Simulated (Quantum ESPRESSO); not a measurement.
# NiF2: which magnetic order is lowest, part 2 of 2

Aim: find out which collinear order of NiF2 costs least.

Quantum ESPRESSO 7.5; PBE; plane waves with GBRV 1.5 PBE potentials, no spin-orbit coupling.

So far, absolute magnetization (μB): step 2 (run 1, typed as ferro ++) 4.06; step 3 (run 2 (antiferro +−)) 3.65.

## Step 4: Run 3, typed as no spin polarisation

pw.in reads:

```
&CONTROL
  calculation = 'scf'
  prefix = 'pwscf'
  outdir = './tmp'
  pseudo_dir = './pseudo'
  disk_io = 'nowf'
  tprnfor = .true.
  tstress = .true.
/
&SYSTEM
  ibrav = 0
  nat = 6
  ntyp = 2
  ecutwfc = 40
  ecutrho = 280
  nbnd = 43
  occupations = 'smearing'
  smearing = 'fd'
  degauss = 0.00367493
/
&ELECTRONS
  conv_thr = 1.2d-08
  electron_maxstep = 150
  mixing_beta = 0.3
/
ATOMIC_SPECIES
Ni     58.6934 ni_pbe_v1.4.uspp.F.UPF
F      18.9984 f_pbe_v1.4.uspp.F.UPF
CELL_PARAMETERS angstrom
   4.5849407700    0.0000000000    0.0000000000
   0.0000000000    4.6763261400    0.0000000000
   0.0000000000    0.0000000000    3.0795428000
ATOMIC_POSITIONS crystal
Ni      0.0000000000    0.0000000000    0.0000000000
Ni      0.5000000000    0.5000000000    0.5000000000
F       0.2878925700    0.3191676300    0.0000000000
F       0.2121074300    0.8191676300    0.5000000000
F       0.7121074300    0.6808323700    0.0000000000
F       0.7878925700    0.1808323700    0.5000000000
K_POINTS automatic
8 8 8 0 0 0
```

On the command line:

```console
$ OMP_NUM_THREADS=1 mpirun -n 2 pw.x -nk 2 -in pw.in > pw.out
```

Log:

```text
     [... lines left out ...]
Program PWSCF v.7.5 starts
     [... lines left out ...]
     number of atoms/cell      =            6
     [... lines left out ...]
     number of electrons       =        64.00
     number of Kohn-Sham states=           43
     kinetic-energy cutoff     =      40.0000  Ry
     charge density cutoff     =     280.0000  Ry
     scf convergence threshold =      1.2E-08
     [... lines left out ...]
      8 Sym. Ops., with inversion, found ( 4 have fractional translation)
     [... lines left out ...]
     number of k points=   125  Fermi-Dirac smearing, width (Ry)=  0.0037
     [... lines left out ...]
     iteration # 12     ecut=    40.00 Ry     beta= 0.30
     [... lines left out ...]
     the Fermi energy is     7.6968 ev
!    total energy              =    -881.03296259 Ry
     estimated scf accuracy    <          3.6E-09 Ry
     smearing contrib. (-TS)   =      -0.00356565 Ry
     [... lines left out ...]
     convergence has been achieved in  12 iterations
     [... lines left out ...]
     Total force =     0.007066     Total SCF correction =     0.000129
     [... lines left out ...]
          total   stress  (Ry/bohr**3)                   (kbar)     P=       -5.30
     [... lines left out ...]
```

Elapsed: 82 s, on 2 MPI ranks of Arm Neoverse V2, shared host; peak memory 0.31 GiB.

This step gave:

```
smearing term TS : 0.04851 eV
pressure         : -0.5302 GPa
final state      : non-magnetic (no spin polarisation)
```

## Step 5: An input with a fault

One input was spoiled on purpose, to see how the program answers.

pw.in: that of step 4 with these lines changed.

```diff
@@ -15,3 +15,3 @@
   ecutrho = 280
-  nbnd = 43
+  nbnd = 45
   occupations = 'smearing'
@@ -19,2 +19,6 @@
   degauss = 0.00367493
+  nspin = 2
+  tot_magnetization = 400
+  starting_magnetization(1) = 0.1111
+  starting_magnetization(2) = 0
 /
@@ -22,3 +26,3 @@
   conv_thr = 1.2d-08
-  electron_maxstep = 150
+  electron_maxstep = 75
   mixing_beta = 0.3
```

Log:

```text
     [... lines left out ...]
Program PWSCF v.7.5 starts
     Error in routine setup (1):
     too few spin up bands
 %%%%%%%%%%%%%%%%%%%%%%%%%%%%%%%%%%%%%%%%%%%%%%%%%%%%%%%%%%%%%%%%%%%%%%%%%%%%%%
     stopping ...
```

The job ended after 0.59 s (2 MPI ranks; peak memory 0.08 GiB).

The input was rejected at the start.

The program's message: “setup (1): too few spin up bands”

The fault put into the input: tot_magnetization larger than the electron count.

## Step 6: Energies of the orders

An order is kept where moments of 0.15 μB or more survive with the typed signs; meshes match where a doubled cell samples the same k points as the first cell.

Orders:

| start | final state | typed order kept | energy over the lowest (meV a seeded atom) | largest site moment (μB) | net moment (μB a cell of the first run) | mesh matched | CPU time (s) |
| --- | --- | --- | --- | --- | --- | --- | --- |
| ferro ++ | ferromagnetic | yes | 62.7 | 1.676 | 4 | yes | 376.7 |
| antiferro +- | antiferromagnetic | yes | 0 | 1.592 | 0 | yes | 479.9 |
| no spin polarisation | non-magnetic | - | 651.8 | 0 | 0 | yes | 164.1 |

## Step 7: The lowest state again, with its states saved

pw.in reads:

```
&CONTROL
  calculation = 'scf'
  prefix = 'pwscf'
  outdir = './tmp'
  pseudo_dir = './pseudo'
  disk_io = 'low'
  tprnfor = .true.
  tstress = .true.
/
&SYSTEM
  ibrav = 0
  celldm(1) = 8
  nat = 6
  ntyp = 3
  ecutwfc = 40
  ecutrho = 280
  nbnd = 47
  occupations = 'smearing'
  smearing = 'fd'
  degauss = 0.00367493
  nspin = 2
  starting_magnetization(1) = 0.1111
  starting_magnetization(2) = -0.1111
  starting_magnetization(3) = 0
/
&ELECTRONS
  conv_thr = 1.2d-08
  electron_maxstep = 150
  mixing_beta = 0.3
/
ATOMIC_SPECIES
Ni1    58.6934 ni_pbe_v1.4.uspp.F.UPF
Ni2    58.6934 ni_pbe_v1.4.uspp.F.UPF
F      18.9984 f_pbe_v1.4.uspp.F.UPF
CELL_PARAMETERS alat
   1.0830352941163    0.0000000000000    0.0000000000000
   0.0000000000000    1.1046219592535    0.0000000000000
   0.0000000000000    0.0000000000000    0.7274365601329
ATOMIC_POSITIONS crystal
Ni1     0.0000000000    0.0000000000    0.0000000000
Ni2     0.5000000000    0.5000000000    0.5000000000
F       0.2878925700    0.3191676300    0.0000000000
F       0.2121074300    0.8191676300    0.5000000000
F       0.7121074300    0.6808323700    0.0000000000
F       0.7878925700    0.1808323700    0.5000000000
K_POINTS automatic
8 8 8 0 0 0
```

Log:

```text
     [... lines left out ...]
Program PWSCF v.7.5 starts
     [... lines left out ...]
     number of atoms/cell      =            6
     [... lines left out ...]
     number of electrons       =        64.00
     number of Kohn-Sham states=           47
     kinetic-energy cutoff     =      40.0000  Ry
     charge density cutoff     =     280.0000  Ry
     scf convergence threshold =      1.2E-08
     [... lines left out ...]
      4 Sym. Ops., with inversion, found
     [... lines left out ...]
     number of k points=   170  Fermi-Dirac smearing, width (Ry)=  0.0037
     [... lines left out ...]
     iteration # 14     ecut=    40.00 Ry     beta= 0.30
     [... lines left out ...]
     Magnetic moment per site  (integrated on atomic sphere of radius R)
     atom   1 (R=0.194)  charge= 15.4053  magn=  1.5916
     atom   2 (R=0.194)  charge= 15.4053  magn= -1.5916
     atom   3 (R=0.194)  charge=  6.5038  magn= -0.0466
     atom   4 (R=0.194)  charge=  6.5038  magn=  0.0466
     atom   5 (R=0.194)  charge=  6.5038  magn= -0.0466
     atom   6 (R=0.194)  charge=  6.5038  magn=  0.0466
     [... lines left out ...]
     the Fermi energy is     7.7689 ev
!    total energy              =    -881.12877823 Ry
     estimated scf accuracy    <          1.1E-09 Ry
     smearing contrib. (-TS)   =      -0.00000010 Ry
     [... lines left out ...]
     total magnetization       =    -0.00 Bohr mag/cell
     absolute magnetization    =     3.64 Bohr mag/cell
     convergence has been achieved in  14 iterations
     [... lines left out ...]
     Total force =     0.005377     Total SCF correction =     0.000046
     [... lines left out ...]
          total   stress  (Ry/bohr**3)                   (kbar)     P=       19.90
     [... lines left out ...]
```

The job ended after 4.4 min (2 MPI ranks; peak memory 0.73 GiB; 8.7 min of CPU time).

Read from the output:

```yaml
smearing_term_ts: 1.35e-6 eV
pressure: 1.990 GPa
magnetization: 0 μB
absolute_magnetization: 3.645 μB
final_state: antiferromagnetic
largest_moment: 1.592 μB
```

## Step 8: Löwdin moments

projwfc.x projects the saved states on orthogonalised atomic orbitals of the pseudopotential files.

Log:

```text
[banner, memory and clock lines left out]
Program PROJWFC v.7.5 starts

     [... lines left out ...]
     IMPORTANT: XC functional enforced from input :
     Exchange-correlation= PBE
                           (   1   4   3   4   0   0   0)
     Any further DFT definition will be discarded
     Please, verify this is what you really want

     G-vector sticks info

     Check: negative core charge=   -0.000010

     Gaussian broadening (read from input): ngauss,degauss=   0    0.010000

     Calling projwave ....

  Problem Sizes
  natomwfc =           42
  nbnd     =           47
  nkstot   =          340
  npwx     =         1932
  nkb      =           68

     Atomic states used for projection
     (read from pseudopotential files):

     state #   1: atom   1 (Ni1), wfc  1 (l=0 m= 1)
     state #   2: atom   1 (Ni1), wfc  2 (l=1 m= 1)
     state #   3: atom   1 (Ni1), wfc  2 (l=1 m= 2)
     state #   4: atom   1 (Ni1), wfc  2 (l=1 m= 3)
     state #   5: atom   1 (Ni1), wfc  3 (l=2 m= 1)
     state #   6: atom   1 (Ni1), wfc  3 (l=2 m= 2)
     state #   7: atom   1 (Ni1), wfc  3 (l=2 m= 3)
     state #   8: atom   1 (Ni1), wfc  3 (l=2 m= 4)
     state #   9: atom   1 (Ni1), wfc  3 (l=2 m= 5)
     state #  10: atom   1 (Ni1), wfc  4 (l=0 m= 1)
     state #  11: atom   1 (Ni1), wfc  5 (l=1 m= 1)
     state #  12: atom   1 (Ni1), wfc  5 (l=1 m= 2)
     state #  13: atom   1 (Ni1), wfc  5 (l=1 m= 3)
     state #  14: atom   2 (Ni2), wfc  1 (l=0 m= 1)
     state #  15: atom   2 (Ni2), wfc  2 (l=1 m= 1)
     state #  16: atom   2 (Ni2), wfc  2 (l=1 m= 2)
     state #  17: atom   2 (Ni2), wfc  2 (l=1 m= 3)
     state #  18: atom   2 (Ni2), wfc  3 (l=2 m= 1)
     state #  19: atom   2 (Ni2), wfc  3 (l=2 m= 2)
     state #  20: atom   2 (Ni2), wfc  3 (l=2 m= 3)
     state #  21: atom   2 (Ni2), wfc  3 (l=2 m= 4)
     state #  22: atom   2 (Ni2), wfc  3 (l=2 m= 5)
     state #  23: atom   2 (Ni2), wfc  4 (l=0 m= 1)
     state #  24: atom   2 (Ni2), wfc  5 (l=1 m= 1)
     state #  25: atom   2 (Ni2), wfc  5 (l=1 m= 2)
     state #  26: atom   2 (Ni2), wfc  5 (l=1 m= 3)
     state #  27: atom   3 (F  ), wfc  1 (l=0 m= 1)
     state #  28: atom   3 (F  ), wfc  2 (l=1 m= 1)
     state #  29: atom   3 (F  ), wfc  2 (l=1 m= 2)
     state #  30: atom   3 (F  ), wfc  2 (l=1 m= 3)
     state #  31: atom   4 (F  ), wfc  1 (l=0 m= 1)
     state #  32: atom   4 (F  ), wfc  2 (l=1 m= 1)
     state #  33: atom   4 (F  ), wfc  2 (l=1 m= 2)
     state #  34: atom   4 (F  ), wfc  2 (l=1 m= 3)
     state #  35: atom   5 (F  ), wfc  1 (l=0 m= 1)
     state #  36: atom   5 (F  ), wfc  2 (l=1 m= 1)
     state #  37: atom   5 (F  ), wfc  2 (l=1 m= 2)
     state #  38: atom   5 (F  ), wfc  2 (l=1 m= 3)
     state #  39: atom   6 (F  ), wfc  1 (l=0 m= 1)
     state #  40: atom   6 (F  ), wfc  2 (l=1 m= 1)
     state #  41: atom   6 (F  ), wfc  2 (l=1 m= 2)
     state #  42: atom   6 (F  ), wfc  2 (l=1 m= 3)

 [... projections of the bands left out ...]

Lowdin Charges:

     Atom #   1: total charge =  17.4877, s =  2.3725, p =  6.8332, d =  8.2821,
                 spin up      =   9.5544, s =  1.1851,
                 spin up      =   9.5544, p =  3.4146, pz=  1.1423, px=  1.1360, py=  1.1363,
                 spin up      =   9.5544, d =  4.9547, dz2=  0.9859, dxz=  0.9916, dyz=  0.9931, dx2-y2=  0.9971, dxy=  0.9870,
                 spin down    =   7.9333, s =  1.1873,
                 spin down    =   7.9333, p =  3.4186, pz=  1.1468, px=  1.1352, py=  1.1365,
                 spin down    =   7.9333, d =  3.3274, dz2=  0.7492, dxz=  0.5273, dyz=  0.6357, dx2-y2=  0.9858, dxy=  0.4294,
                 polarization =   1.6210, s = -0.0022, p = -0.0040, d =  1.6273,
     Atom #   2: total charge =  17.4877, s =  2.3725, p =  6.8332, d =  8.2821,
                 spin up      =   7.9333, s =  1.1873,
                 spin up      =   7.9333, p =  3.4186, pz=  1.1468, px=  1.1352, py=  1.1365,
                 spin up      =   7.9333, d =  3.3274, dz2=  0.7492, dxz=  0.5273, dyz=  0.6357, dx2-y2=  0.9858, dxy=  0.4293,
                 spin down    =   9.5544, s =  1.1851,
                 spin down    =   9.5544, p =  3.4146, pz=  1.1423, px=  1.1360, py=  1.1363,
                 spin down    =   9.5544, d =  4.9547, dz2=  0.9859, dxz=  0.9916, dyz=  0.9931, dx2-y2=  0.9971, dxy=  0.9870,
                 polarization =  -1.6210, s =  0.0022, p =  0.0040, d = -1.6273,
     Atom #   3: total charge =   7.2320, s =  1.7965, p =  5.4355, d =  0.0000,
                 spin up      =   3.5908, s =  0.8969,
                 spin up      =   3.5908, p =  2.6939, pz=  0.8601, px=  0.9146, py=  0.9192,
                 spin up      =   3.5908, d =  0.0000, dz2=  0.0000, dxz=  0.0000, dyz=  0.0000, dx2-y2=  0.0000, dxy=  0.0000,
                 spin down    =   3.6412, s =  0.8996,
                 spin down    =   3.6412, p =  2.7416, pz=  0.9154, px=  0.9164, py=  0.9098,
                 spin down    =   3.6412, d =  0.0000, dz2=  0.0000, dxz=  0.0000, dyz=  0.0000, dx2-y2=  0.0000, dxy=  0.0000,
                 polarization =  -0.0504, s = -0.0028, p = -0.0476, d =  0.0000,
     Atom #   4: total charge =   7.2320, s =  1.7965, p =  5.4355, d =  0.0000,
                 spin up      =   3.6412, s =  0.8996,
                 spin up      =   3.6412, p =  2.7416, pz=  0.9154, px=  0.9164, py=  0.9098,
                 spin up      =   3.6412, d =  0.0000, dz2=  0.0000, dxz=  0.0000, dyz=  0.0000, dx2-y2=  0.0000, dxy=  0.0000,
                 spin down    =   3.5908, s =  0.8969,
                 spin down    =   3.5908, p =  2.6939, pz=  0.8601, px=  0.9146, py=  0.9192,
                 spin down    =   3.5908, d =  0.0000, dz2=  0.0000, dxz=  0.0000, dyz=  0.0000, dx2-y2=  0.0000, dxy=  0.0000,
                 polarization =   0.0504, s =  0.0028, p =  0.0476, d =  0.0000,
     Atom #   5: total charge =   7.2320, s =  1.7965, p =  5.4355, d =  0.0000,
                 spin up      =   3.5908, s =  0.8969,
                 spin up      =   3.5908, p =  2.6939, pz=  0.8601, px=  0.9146, py=  0.9192,
                 spin up      =   3.5908, d =  0.0000, dz2=  0.0000, dxz=  0.0000, dyz=  0.0000, dx2-y2=  0.0000, dxy=  0.0000,
                 spin down    =   3.6412, s =  0.8996,
                 spin down    =   3.6412, p =  2.7416, pz=  0.9154, px=  0.9164, py=  0.9098,
                 spin down    =   3.6412, d =  0.0000, dz2=  0.0000, dxz=  0.0000, dyz=  0.0000, dx2-y2=  0.0000, dxy=  0.0000,
                 polarization =  -0.0504, s = -0.0028, p = -0.0476, d =  0.0000,
     Atom #   6: total charge =   7.2320, s =  1.7965, p =  5.4355, d =  0.0000,
                 spin up      =   3.6412, s =  0.8996,
                 spin up      =   3.6412, p =  2.7416, pz=  0.9154, px=  0.9164, py=  0.9098,
                 spin up      =   3.6412, d =  0.0000, dz2=  0.0000, dxz=  0.0000, dyz=  0.0000, dx2-y2=  0.0000, dxy=  0.0000,
                 spin down    =   3.5908, s =  0.8969,
                 spin down    =   3.5908, p =  2.6939, pz=  0.8601, px=  0.9146, py=  0.9192,
                 spin down    =   3.5908, d =  0.0000, dz2=  0.0000, dxz=  0.0000, dyz=  0.0000, dx2-y2=  0.0000, dxy=  0.0000,
                 polarization =   0.0504, s =  0.0028, p =  0.0476, d =  0.0000,
     Spilling Parameter:   0.0015
```

Wall time 4.9 s (2 MPI ranks); peak memory 0.21 GiB.

| atom | moment in the sphere (μB) | Löwdin moment (μB) | Löwdin charge (e) |
| --- | --- | --- | --- |
| Ni1 | 1.592 | 1.621 | 17.488 |
| Ni2 | -1.592 | -1.621 | 17.488 |
| F3 | -0.047 | -0.050 | 7.232 |
| F4 | 0.047 | 0.050 | 7.232 |
| F5 | -0.047 | -0.050 | 7.232 |
| F6 | 0.047 | 0.050 | 7.232 |

## Step 9: Outcome

```
lowest state found      : antiferromagnetic (from antiferro +-)
largest site moment     : 1.59 μB
next state with moments : ferromagnetic, 62.7 meV a seeded atom higher
state without moments   : 652 meV a seeded atom higher
```

What this shows: Forming the moments gains more than four times the spread of the orders, as local moments do. The largest moment reads 1.59 μB in the sphere and 1.62 μB by Löwdin projection; a site moment hangs on how space is shared out. Only these 3 starts were compared; other wavevectors, canted and longer-period orders were not. No Hubbard term acts here. In such compounds local and semilocal functionals without one often delocalise the d electrons, and can shrink or lose moments and miss the size, sign and order of the couplings.

[Logs and program files are shortened in this print: banners, set-up blocks, solver, clock and traceback lines can be left out without a mark of their own.]

[Logs are printed without paths, hosts, clocks, repeated set-up lines and the standing remarks that a program may print on its own settings, such as how far it seeks lower states.]

[Hosts, paths, dates, database ids (printed as entryN), source tags and the programs' standing remarks are cut or masked in the printed files.]

[Where a cell is said to come from a database of computed structures, the database is the Materials Project.]
